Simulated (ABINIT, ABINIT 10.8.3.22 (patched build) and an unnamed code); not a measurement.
# Excitons of AlN (P6_3/mmc) on ever denser meshes

How far does the k mesh set the exciton binding of AlN (P6_3/mmc)?

Calculated with ABINIT 10.8.3.22 (patched build) and the unnamed code; LDA and many-body steps on it, plane waves.

## (1) The structure

It takes space group P6_3/mmc (No. 194, hexagonal). Conventional cell: a = 3.312 Å, b = 3.312 Å, c = 4.188 Å, α = 90.00°, β = 90.00°, γ = 120.00°. Nearest to Al lie 5 N at 1.91 to 2.09 Å. N has 5 Al at 1.91 to 2.09 Å nearest. Farther neighbours and most contacts between anions are not listed.

The cell and positions are those that the Materials Project relaxed with its own functionals (PBE, PBE+U or r2SCAN), kept fixed. This is not the form that AlN usually takes at ambient conditions.

## (2) Empty states on the mesh, 3×3×2 mesh, 31 bands

This step: ABINIT 10.8.3.22 (patched build); DFT, LDA, plane waves, norm-conserving pseudopotentials.

The sums over transitions need many empty states on a uniform mesh; this step solves for them.

run.abi reads:

```
acell 3*1.0 Angstrom
rprim 
  3.312115741816 -0.000000000004 0.000000000000
  -1.656057870905 2.868376372688 0.000000000000
  0.000000000000 0.000000000000 4.187563000000
ntypat 2
znucl 13 7
natom 4
typat 1 1 2 2
xred 
  0.333333333333 0.666666666667 0.750000000000
  0.666666666667 0.333333333333 0.250000000000
  0.333333333333 0.666666666667 0.250000000000
  0.666666666667 0.333333333333 0.750000000000
pp_dirpath "pseudos"
pseudos "Al.upf, N.upf"
ecut 36
ngkpt 3 3 2
nshiftk 1
shiftk 0 0 0
kptopt 1
chksymbreak 0
iscf -2
irdden 1
istwfk *1
nband 31
nbdbuf 4
tolwfr 1e-09
nstep 60
prtvol 0
indata_prefix "in"
outdata_prefix "out"
tmpdata_prefix "tmp"
```

Command:

```bash
$ abinit run.abi > log
```

Numbers of over 12 decimals in the logs are rounded to 6 here.

What it wrote:

```text
.Version 10.8.3.22 of ABINIT. v10.8.2 released Aug 2026.

 Symmetries : space group P6_3/m m c (#194); Bravais hP (primitive hexag.)
[... echo of the input left out ...]
== DATASET  1 ==================================================================
-   mpi_nproc: 1, omp_nthreads: -1 (-1 if OMP is not activated)

--- !DatasetInfo
iteration_state: {dtset: 1, }
dimensions: {natom: 4, nkpt: 6, mband: 31, nsppol: 1, nspinor: 1, nspden: 1, mpw: 2794, }
cutoff_energies: {ecut:  36.0, pawecutdg:  -1.0, }
[...]
0.39603    0.43142    0.57190    0.57190    0.68118    0.68118    0.70279    0.71188
   0.71188    0.74011    0.86446    0.86446    0.90598    0.94189    1.09291    1.09464
   1.16813    1.16813    1.25532    1.25532    1.43800    1.43800    1.45198
 prteigrs : prtvol=0 or 1, do not print more k-points.

== END DATASET(S) ==============================================================
================================================================================

 -outvars: echo values of variables after computation  --------
            nband          31
             nkpt           6
          spgroup         194
 [... the other variables as echoed above ...]

 Calculation completed.
```

Run time: 9.9 s. Hardware: 1 MPI rank of Arm Neoverse V1, shared host; peak memory 0.06 GiB.

This step gave:

```yaml
gap: 3.298 eV
k_of_the_valence_top: 0, 0, 0
k_of_the_conduction_bottom: 0, 0, 0
least_direct_gap: 3.298 eV
k_points_computed: 6
lowest_point_of_the_top_converged_band_above_the_valence_top: 25.79 eV
```

On this mesh the gap is 3.298 eV.

The density comes from a self-consistent run that is not shown.

## (3) Screening, 3×3×2 mesh, 27 bands, screening to 98 eV

The RPA dielectric matrix is built and inverted for each q.

This step: RPA screening on LDA, plane waves, norm-conserving pseudopotentials.

run.abi, as its differences from that of step 2:

```diff
@@ -22,10 +22,11 @@
 chksymbreak 0
-iscf -2
-irdden 1
 istwfk *1
-nband 31
-nbdbuf 4
-tolwfr 1e-09
-nstep 60
-prtvol 0
+occopt 1
+irdwfk 1
+optdriver 3
+nband 27
+ecuteps 3.6
+inclvkb 2
+awtr 1
+symchi 1
 indata_prefix "in"
```

Command:

```bash
$ abinit run.abi > log
```

What it wrote:

```text
.Version 10.8.3.22 of ABINIT. v10.8.2 released Aug 2026.

 Symmetries : space group P6_3/m m c (#194); Bravais hP (primitive hexag.)
[... echo of the input left out ...]
== DATASET  1 ==================================================================
-   mpi_nproc: 1, omp_nthreads: -1 (-1 if OMP is not activated)

--- !DatasetInfo
iteration_state: {dtset: 1, }
dimensions: {natom: 4, nkpt: 6, mband: 27, nsppol: 1, nspinor: 1, nspden: 1, mpw: 2794, }
cutoff_energies: {ecut:  36.0, pawecutdg:  -1.0, }
[...]
--------------------------------------------------------------------------------
[... chi0 elements left out ...]
 For q-point:  0.000010 0.000020 0.000030
  dielectric constant =   4.8977
  dielectric constant without local fields =   5.3221

  Average fulfillment of the sum rule on Im[epsilon] for q-point    1 :     34.50  [%]
[... wings left out ...]
  q-point number  2        q = ( 0.333333, 0.000000, 0.000000) [r.l.u.]
--------------------------------------------------------------------------------
[... chi0 elements left out ...]
  Average fulfillment of the sum rule on Im[epsilon] for q-point    2 :     52.94  [%]

 [... 4 further q-points ...]
```

Wall time 5.1 s (1 MPI rank); peak memory 0.12 GiB.

Numbers from this step:

* ε∞ with local fields, on this mesh, along the program's q direction: 4.898
* the same without local fields: 5.322
* plasma frequency: 23.55 eV
* plane waves in the screening matrix: 97

Local fields lower ε∞ by 8 %. On a Γ-centred mesh this coarse the value itself is usually too large, while a short band sum pulls it down.

## (4) Self-energy, 3×3×2 mesh, 27 bands, screening to 98 eV

The self-energy is evaluated for the states that the input lists, and the levels follow from it, in one-shot runs by the linearised quasiparticle equation.

This step: G0W0 on LDA, plane waves, norm-conserving pseudopotentials.

run.abi, as its differences from that of step 3:

```diff
@@ -25,8 +25,15 @@
 irdwfk 1
-optdriver 3
+optdriver 4
 nband 27
+gwcalctyp 0
+ecutsigx 36
+symsigma 1
+nkptgw 1
+kptgw 
+  0.0000000000 0.0000000000 0.0000000000
+bdgw 
+  6 10
 ecuteps 3.6
-inclvkb 2
-awtr 1
-symchi 1
+irdscr 1
+ppmodel 1
 indata_prefix "in"
```

Command:

```bash
$ abinit run.abi > log
```

What it wrote:

```text
.Version 10.8.3.22 of ABINIT. v10.8.2 released Aug 2026.

 Symmetries : space group P6_3/m m c (#194); Bravais hP (primitive hexag.)
[... echo of the input left out ...]
== DATASET  1 ==================================================================
-   mpi_nproc: 1, omp_nthreads: -1 (-1 if OMP is not activated)

--- !DatasetInfo
iteration_state: {dtset: 1, }
dimensions: {natom: 4, nkpt: 6, mband: 27, nsppol: 1, nspinor: 1, nspden: 1, mpw: 2794, }
cutoff_energies: {ecut:  36.0, pawecutdg:  -1.0, }
[...]
8   7.479 -17.371 -20.916   3.797   0.799  -0.251 -17.169   0.202   7.681
        9  10.777 -12.544  -7.617  -3.302   0.823  -0.215 -11.206   1.338  12.114
       10  11.740 -10.531  -5.315  -3.508   0.836  -0.196  -9.103   1.428  13.167

== END DATASET(S) ==============================================================
================================================================================

 -outvars: echo values of variables after computation  --------
           etotal      0.0000000000E+00
            nband          27
             nkpt           6
          spgroup         194
 [... the other variables as echoed above ...]

 Calculation completed.
```

It took 2.7 s on 1 MPI rank; peak memory 0.13 GiB.

Numbers from this step:

| Quantity | Value |
| --- | --- |
| G0W0 gap on the points computed | 4.433 eV |
| starting gap on the mesh | 3.298 eV |
| k of the valence top | 0, 0, 0 |
| k of the conduction bottom | 0, 0, 0 |
| least direct G0W0 gap on the computed points | 4.433 eV |

The gap on the mesh goes from 3.30 eV to 4.43 eV, a correction of +1.14 eV.

The gap opens by 1.135 eV; the next steps shift the empty bands rigidly by 1.135 eV.

## (5) Excitons

Optical absorption needs the electron-hole interaction, solved here in a basis of vertical transitions on the mesh.

This step: Bethe-Salpeter equation on LDA with a scissors shift, plane waves, norm-conserving pseudopotentials.

run.abi, as its differences from that of step 4:

```diff
@@ -25,15 +25,17 @@
 irdwfk 1
-optdriver 4
-nband 27
-gwcalctyp 0
-ecutsigx 36
-symsigma 1
-nkptgw 1
-kptgw 
-  0.0000000000 0.0000000000 0.0000000000
-bdgw 
-  6 10
+optdriver 99
+bs_calctype 1
+mbpt_sciss 1.135 eV
+bs_loband 3
+nband 14
+bs_exchange_term 1
+bs_coulomb_term 11
+bs_coupling 0
+bs_algorithm 1
+bs_freq_mesh 0 10 0.1 eV
+zcut 0.15 eV
 ecuteps 3.6
+ecutwfn 18
+inclvkb 2
 irdscr 1
-ppmodel 1
 indata_prefix "in"
```

Command:

```bash
$ abinit run.abi > log
```

What it wrote:

```text
.Version 10.8.3.22 of ABINIT. v10.8.2 released Aug 2026.

 Symmetries : space group P6_3/m m c (#194); Bravais hP (primitive hexag.)
[... echo of the input left out ...]
== DATASET  1 ==================================================================
-   mpi_nproc: 1, omp_nthreads: -1 (-1 if OMP is not activated)

--- !DatasetInfo
iteration_state: {dtset: 1, }
dimensions: {natom: 4, nkpt: 6, mband: 14, nsppol: 1, nspinor: 1, nspden: 1, mpw: 996, }
cutoff_energies: {ecut:  18.0, pawecutdg:  -1.0, }
electrons: {nelect:   1.60000000E+01, charge:   0.00000000E+00, occopt:   1.00000000E+00, tsmear:   1.00000000E-02, }

 Exciton: Calculation of dielectric properties by solving the Bethe-Salpeter equation
 in frequency domain and reciprocal space on a transitions basis set.
 Based on a program developed by L. Reining, V. Olevano, F. Sottile,
 S. Albrecht, and G. Onida. Incorporated in ABINIT by M. Giantomassi.

.Using double precision arithmetic ; gwpc =  8

[... cell and pseudopotentials left out ...]
--------------------------------------------------------------------------------

 ==== K-mesh for the wavefunctions ====
 Number of points in the irreducible wedge :     6
[... list of points left out ...]
 Together with 24 symmetry operations and time-reversal symmetry
 yields    18 points in the full Brillouin Zone.

 ==== Q-mesh for the screening function ====
 Number of points in the irreducible wedge :     6
[... list of points left out ...]
 Together with 24 symmetry operations and time-reversal symmetry
 yields    18 points in the full Brillouin Zone.

 vcoul_init : cutoff-mode = AUXILIARY_FUNCTION
 q-points for optical limit:   1
     1)      0.000010    0.000020    0.000030
 setmesh: FFT mesh size selected  =    15x   15x   24
          total number of points  =         5400

 ==== Fundamental parameters for the solution of the Bethe-Salpeter equation: ====
 Algorithm: Direct diagonalization.
 Dimension of the v, W matrices,  npweps  = 97
 Cutoff for the wavefunctions,    npwwfn  = 969
 Number of k-points in the IBZ,   nkibz   = 6
 Highest empty band included,     nband   = 14
 === Spin UP ===
 Number of resonant transitions          648
 Lowest occupied state                   3
 Highest occupied state                  8
 Lowest unoccupied state                 9
 Highest unoccupied state                14
 Minimum frequency [eV]           Emin    =   0.00
 Maximum frequency [eV]           Emax    =  10.00
 Frequency step [eV]              dE      =   0.10
 Lorentzian broadening [eV]       eta     =   0.15
 RPA L0 with KS energies and KS wavefunctions
 Scissors operator energy [eV] =          1.14
 Local fields effects (v term) included
 Excitonic effects (W term) included
 Full W_GG' included
 W is read from an external SCR file
 Resonant-only calculation (Hermitian case)

 Calculating epsilon_Macro(q-->0,w), along the following directions:
 q = (  0.862691  0.000000  0.000000) [r.l.u.]
 q = (  0.000000  0.862691  0.000000) [r.l.u.]
 q = (  0.000000  0.000000  1.259448) [r.l.u.]
 q = (  0.996149 -0.498075  0.000000) [r.l.u.]
 q = ( -0.000000  0.862691  0.000000) [r.l.u.]
 q = (  0.000000  0.000000  1.259448) [r.l.u.]
 Number of electrons calculated from density =   15.9902; Expected =   16.0000
 average of density, n =  0.059560
 r_s =    1.5885
 omega_plasma =   23.5414 [eV]

. Writing resonant excitonic Hamiltonian on file out_BSR; file size=   0.00 [Gb].
 Direct diagonalization of the resonant excitonic Hamiltonian, Matrix size= 648
. Using LAPACK sequential version.
 Excitonic eigenvalues in eV up to n=   32
   3.60341   4.58575   5.17717   5.17777   5.77790   5.78017   5.79061   6.09110
   6.09137   6.10463   6.17704   6.17749   6.20460   6.21449   6.39151   6.40924
   6.45819   6.46012   6.83592   6.83791   6.99225   7.00771   7.02811   7.03622
   7.04954   7.06799   7.08670   7.10499   7.12790   7.14989   7.15665   7.16356

 First excitonic eigenvalue=    3.60 [eV]
 Last  excitonic eigenvalue=   19.75 [eV]

 GW  direct gap       4.43  0.00 [eV]
 EXC direct gap       3.60  0.00 [eV]
 EXC binding energy   0.83  0.00 [eV]

 Excitonic eigenvalues up to the GW energy gap [eV]
  1 (  3.60  0.00)

 Macroscopic dielectric function:
 omega [eV] <KS_RPA_nlf>  <GW_RPA_nlf>  <BSE>
   0.0000   4.9545   0.0000   4.4382   0.0000   5.1686   0.0000
   0.1000   4.9553   0.0026   4.4387   0.0015   5.1696   0.0028
   0.2000   4.9579   0.0052   4.4402   0.0029   5.1724   0.0056
   0.3000   4.9622   0.0078   4.4426   0.0044   5.1770   0.0084
   0.4000   4.9683   0.0105   4.4461   0.0059   5.1835   0.0113
   0.5000   4.9761   0.0132   4.4505   0.0074   5.1920   0.0142
   0.6000   4.9858   0.0160   4.4560   0.0090   5.2024   0.0172
   0.7000   4.9973   0.0189   4.4624   0.0105   5.2148   0.0202
   0.8000   5.0108   0.0219   4.4700   0.0121   5.2293   0.0234
   0.9000   5.0263   0.0250   4.4785   0.0137   5.2459   0.0267

 Writing KS-RPA macroscopic dielectric function without local fields to file: out_RPA_NLF_MDF
 Writing GW-RPA macroscopic dielectric function without local fields to file: out_GW_NLF_MDF
 Writing EXC Macroscopic dielectric function to file: out_EXC_MDF

== END DATASET(S) ==============================================================
================================================================================

 -outvars: echo values of variables after computation  --------
           etotal      0.0000000000E+00
            nband          14
             nkpt           6
          spgroup         194
 [... the other variables as echoed above ...]

 Calculation completed.
```

Wall time 16 s (1 MPI rank); peak memory 0.07 GiB.

This step gave:

* direct gap of the transition levels: 4.433 eV
* transitions in the window: 648
* first strong exciton (over a fiftieth of the strongest listed): 3.603 eV
* lowest state: 3.603 eV
* binding of the lowest state below the direct gap: 0.8296 eV
* Coulomb term of one mesh cell: 0.9333 eV

The binding is 0.89 times the screened Coulomb term of one mesh cell (0.93 eV), so it is not shown settled.

The lowest state lies at 3.603 eV, 0.830 eV under the direct gap.

Lines within 3 meV are set at the lowest of them, and the highest group, which the list may cut short, is left out. Exciton lines, with heights relative to the strongest:

```
position (eV)  lines merged  oscillator strength, relative
        3.603             1                             49
        4.586             1                            0.0
        5.177             2                            100
        5.778             2                            0.0
        5.791             1                            0.0
        6.091             2                            1.2
        6.105             1                            0.0
        6.177             2                            0.0
        6.205             1                            0.0
        6.215             1                            0.0
        6.391             1                            0.0
```

The ε₂ has structure finer than the step of the table below, so its rows give means over 0.25 eV, whole bins alone (the curve runs from 0 to 10 eV). Peaks (eV: height): BSE 3.600: 4.36, 5.200: 8.67, 7.100: 12.2, 7.700: 20.0, 8.000: 20.3; no electron-hole interaction 4.400: 3.36, 6.000: 5.26, 8.000: 8.75, 9.300: 24.2; Kohn-Sham, no shift 3.300: 3.51, 4.900: 5.54, 6.900: 8.46, 8.100: 24.1.

Mean over the three Cartesian directions of q; broadening 0.15 eV; transition window only. Limits: finite bands, cutoff and mesh; coarse k mesh; exciton not shown settled in the k mesh. Table of ε₂ by photon energy; means over each step:

```
photon energy (eV)      BSE  no electron-hole interaction  Kohn-Sham, no shift
              0.25  0.00701                       0.00369              0.00649
              0.50   0.0142                       0.00744               0.0132
              0.75   0.0219                        0.0113               0.0204
              1.00   0.0302                        0.0154               0.0284
              1.25   0.0396                        0.0198               0.0377
              1.50   0.0507                        0.0247               0.0490
              1.75   0.0642                        0.0301               0.0638
              2.00   0.0817                        0.0363               0.0845
              2.25    0.106                        0.0438                0.117
              2.50    0.143                        0.0530                0.178
              2.75    0.208                        0.0648                0.324
              3.00    0.356                        0.0811                0.909
              3.25    0.857                         0.105                 2.67
              3.50     2.90                         0.147                 1.55
              3.75     2.52                         0.234                0.543
              4.00    0.842                         0.492                0.396
              4.25    0.570                          1.69                0.477
              4.50    0.682                          2.58                0.932
              4.75     1.29                         0.882                 3.12
              5.00     4.34                         0.441                 3.74
              5.25     6.45                         0.413                 1.22
              5.50     2.17                         0.610                0.718
              5.75     1.06                          1.57                0.751
              6.00    0.993                          4.28                 1.07
              6.25     1.29                          2.32                 1.19
              6.50     1.93                         0.869                 1.90
              6.75     4.20                         0.711                 5.67
              7.00     10.5                         0.857                 5.74
              7.25     10.0                          1.19                 3.35
              7.50     11.2                          1.33                 5.92
              7.75     17.9                          3.10                 8.17
              8.00     19.0                          7.05                 16.8
              8.25     12.6                          3.98                 19.4
              8.50     8.79                          4.12                 15.6
              8.75     6.96                          7.24                 12.5
              9.00     7.36                          10.5                 6.37
              9.25     4.42                          21.0                 2.65
              9.50     1.98                          16.6                 2.32
              9.75     1.59                          14.4                 2.80
```

[end of part 1 of 3]

[Paths, hosts, dates, memory and timing lines, banners, echoed tables and standing remarks are left out of the program output.]

[Logs are printed without paths, hosts, clocks, repeated set-up lines and the standing remarks that a program may print on its own settings, such as how far it seeks lower states.]

[Runs of the session that timed out or met a known fault of the program may be left out.]

[Hosts, paths, dates, database ids (printed as entryN), source tags and the programs' standing remarks are cut or masked in the printed files.]

[G0W0 gaps are taken among the corrected bands and points alone; a level outside them can change the order at an edge.]

[Where the unnamed code stands beside ABINIT at settings called matched, ABINIT's density can come from a denser mesh and the files from another edition; pairs whose starting gaps differed by over 0.03 eV were left out, so agreement reads better than it is.]
